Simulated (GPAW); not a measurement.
# LiF (P6_3mc): G0W0 with GPAW, start to end, part 2 of 2

How does a plane-wave GW calculation on LiF (P6_3mc) run from the first input to the gap?

GPAW 26.7.0; LDA and many-body steps on it, plane waves. Known limits of the many-body steps: not at the basis limit; coarse k mesh.

So far. Step 3 (Bands along the symmetry lines): The gap is 7.558 eV, as in the run before at this level. Step 4 (Empty states on the mesh, 3×3×4 mesh, 260 bands): On this mesh the gap is 7.558 eV.

### 5. Screening and self-energy, 3×3×4 mesh, 116 bands, screening to 120 eV

G0W0 replaces the xc potential by the self-energy, built once from these orbitals. Only a window of levels is corrected, while the sums run over the empty bands that the input names.

This step: G0W0 on LDA, plane waves, PAW.

The input, run.py:

```python
import json
import numpy as np
from gpaw.mpi import world
from gpaw.response.g0w0 import G0W0

gw = G0W0('full.gpw',
    filename='gw',
    kpts=[0],
    bands=(6, 10),
    ecut=120,
    nbands=116,
    integrate_gamma='WS',
    ppa=True)
gw.calculate()
res = {mode: {k: v for k, v in r.items() if k != 'sigma_eskwn'}
       for mode, r in gw.all_results.items()}

if world.rank == 0:
    with open('result.json', 'w') as f:
        json.dump(res, f, default=lambda x: x.tolist())
```

Launch:

```bash
mpirun -n 4 gpaw python run.py
```

Numbers of over 12 decimals in the logs are rounded to 6 here.

The log of the run:

```text
Using integrator: PointIntegrator
FrequencyGridDescriptor(from 0.000+0.000j to 0.000+27.211j eV, 2 points)
Nonperiodic BCs:  [False False False]
Using integrator: PointIntegrator
FrequencyGridDescriptor(from 0.000+0.000j to 0.000+27.211j eV, 2 points)
Nonperiodic BCs:  [False False False]
  ___  _ _ _
 |   || | | |
 | | || | | |
 |__ ||_____|
 |___|

BZ k-points: Symmetries present (total): 6

  [... matrices ...]
36 k-points: 3 x 3 x 4 Monkhorst-Pack grid + [0.000000,0.000000,1/8]
10 k-points in the irreducible part of the Brillouin zone
       k-points in crystal coordinates                weights
   0:     0.00000000    0.00000000    0.00000000          1/36
   1:     0.00000000    0.00000000    0.25000000          2/36
   2:     0.00000000    0.00000000    0.50000000          1/36
   3:     0.33333333    0.00000000   -0.25000000          6/36
   4:     0.33333333    0.00000000    0.00000000          6/36
   5:     0.33333333    0.00000000    0.25000000          6/36
   6:     0.33333333    0.00000000    0.50000000          6/36
   7:     0.33333333    0.33333333    0.00000000          2/36
   8:     0.33333333    0.33333333    0.25000000          4/36
   9:     0.33333333    0.33333333    0.50000000          2/36

Distributing spins, k-points and bands (1 x 1 x 4) over 4 processes
Number of blocks: 1

Quasi particle states:
k-points (IBZ indices): [0]
Band range: (6, 10)
  [... matrices ...]
Computational parameters:
Plane wave cut-off: 120 eV
Number of bands: 116
Coulomb cutoff: None
Broadening: 0.1 eV

fxc modes: GW
Kernel: RPA
Using Godby-Needs plasmon-pole approximation:
  Fitting energy: i*E0, E0 = 1.000 Hartree
Summing all q:

Calculating screened Coulomb potential
No Coulomb truncation
FrequencyGridDescriptor(from 0.000+0.000j to 0.000+27.211j eV, 2 points)
Removing empty qpoint cache files...

Calculating chi0 body with:
    Ground state adapter containing:
    Number of spins: 1
    Number of kpoints: 36
    Number of irreducible kpoints: 10
    Number of completely occupied states: 8
    Number of partially occupied states: 8
    Occupied states memory: 1.107421875 M / cpu

    Linear response parametrization:
    q_c: [0.0, 0.0, 0.0]
    Number of frequency points: 2
    Planewave cutoff: 120.0
    Number of bands: 116
    Number of planewaves: 111
    Broadening (eta): 1e-06
    comm.size: 4
    kncomm.size: 4
    blockcomm.size: 1

    Memory estimate of potentially large arrays:
        chi0_wGG: 0.376007 M / cpu
Integrating chi0 body.

Symmetries of q_c:
    Direct symmetries (Uq -> q): 6
    Indirect symmetries (TUq -> q): 6
In total 12 allowed symmetries.

  [... matrices ...]
10 groups of equivalent kpoints. 72.222222% reduction.

Integral kind: response function
Integrating chi0 head and wings.

Symmetries of q_c:
    Direct symmetries (Uq -> q): 6
    Indirect symmetries (TUq -> q): 6
In total 12 allowed symmetries.

  [... matrices ...]
10 groups of equivalent kpoints. 72.222222% reduction.

Integral kind: response function wings

Calculating chi0 body with:
    Ground state adapter containing:
    Number of spins: 1
    Number of kpoints: 36
    Number of irreducible kpoints: 10
    Number of completely occupied states: 8
    Number of partially occupied states: 8
    Occupied states memory: 1.107421875 M / cpu

[... the further q-points ...]

Results:
f:      Occupation numbers
eps:     KS-eigenvalues [eV]
vxc:     KS vxc [eV]
exx:     Exact exchange [eV]
sigma:   Self-energies [eV]
dsigma:  Self-energy derivatives
Z:       Renormalization factors
qp:      QP-energies [eV]

k-point 0 (0): (0.000, 0.000, 0.000)                GW
band       f     eps     vxc     exx   sigma  dsigma       Z      qp
                                                                   GW
   6   1.000  -2.648 -23.948 -31.547   4.558  -0.220   0.820  -5.142
   7   1.000  -2.498 -24.114 -31.654   4.549  -0.220   0.820  -4.950
   8   0.000   5.061 -10.465  -5.568  -2.717  -0.115   0.897   7.016
   9   0.000   9.313 -13.007  -7.327  -2.643  -0.136   0.880  11.985
```

The job ended after 18 s (4 MPI ranks of Arm Neoverse V1, shared host; peak memory 0.85 GiB; 70 s of CPU time).

Numbers from this step:

| Quantity | Value |
| --- | --- |
| G0W0 gap on the points computed | 11.97 eV |
| least direct G0W0 gap on the computed points | 11.97 eV |
| Z at the valence top | 0.8200 |
| Z at the conduction bottom | 0.8970 |
| starting gap on the mesh | 7.558 eV |
| k of the valence top | 0, 0, 0 |
| k of the conduction bottom | 0, 0, 0 |

The gap on the mesh goes from 7.56 eV to 11.97 eV, a correction of +4.41 eV.

Limits: finite bands, cutoff and mesh; coarse k mesh. v1 is the top filled band, c1 the lowest empty one. Levels before and after the correction, in eV, zero at the valence-band top of each column:

```csv
,conduction bottom,valence top
Kohn-Sham,7.56,0.00
G0W0,11.97,0.00
```

```csv
,level,energy (eV)
Kohn-Sham,Γ v2,-0.150
Kohn-Sham,Γ v1,0.000
Kohn-Sham,Γ c1,7.558
Kohn-Sham,Γ c2,11.811
G0W0,Γ v2,-0.191
G0W0,Γ v1,0.000
G0W0,Γ c1,11.966
G0W0,Γ c2,16.935
```

### 6. Where the time went

Times are wall times on 4 MPI ranks of Arm Neoverse V1, shared host, good to a factor of about two.

```csv
step,time,share,memory (GiB)
ground state,8.8 s,19 %,0.63
bands along the symmetry lines,8.1 s,17 %,0.67
empty states on the mesh,12 s,25 %,1.2
screening and self-energy,18 s,38 %,0.85
```

### 7. Summary of results

```
LDA gap              : 7.56 eV, direct
G0W0 gap on the mesh : 11.97 eV
GW settings          : 3×3×4 mesh, 116 bands, screening to 120 eV, Godby-Needs plasmon pole
known limits         : not at the basis limit; coarse k mesh
```

G0W0 moves the gap on the mesh from 7.56 eV to 11.97 eV (+4.41 eV), with Z of 0.82 and 0.90 at the edges. Only 1 of the mesh's irreducible points was corrected, so a valley elsewhere could overtake. The dearest step here is «screening and self-energy». Bands and cutoff are finite, so the gap is not at the basis limit. The miss can reach some tenths of an eV and take either sign; the mesh is an error of its own. These stock PAW sets were not made for GW. In the G0W0 run levels were corrected at 1 k point alone, so a gap called «on the mesh» is the least over those, and an edge elsewhere would be missed. The 3×3×4 mesh is coarse for this cell, which bears on the long-range parts of exchange and screening.

[Paths, hosts, dates, memory and timing lines, banners, echoed tables and standing remarks are left out of the program output.]

[Logs are printed without paths, hosts, clocks, repeated set-up lines and the standing remarks that a program may print on its own settings, such as how far it seeks lower states.]

[Runs of the session that timed out or met a known fault of the program may be left out.]

[Hosts, paths, dates, database ids (printed as entryN), source tags and the programs' standing remarks are cut or masked in the printed files.]
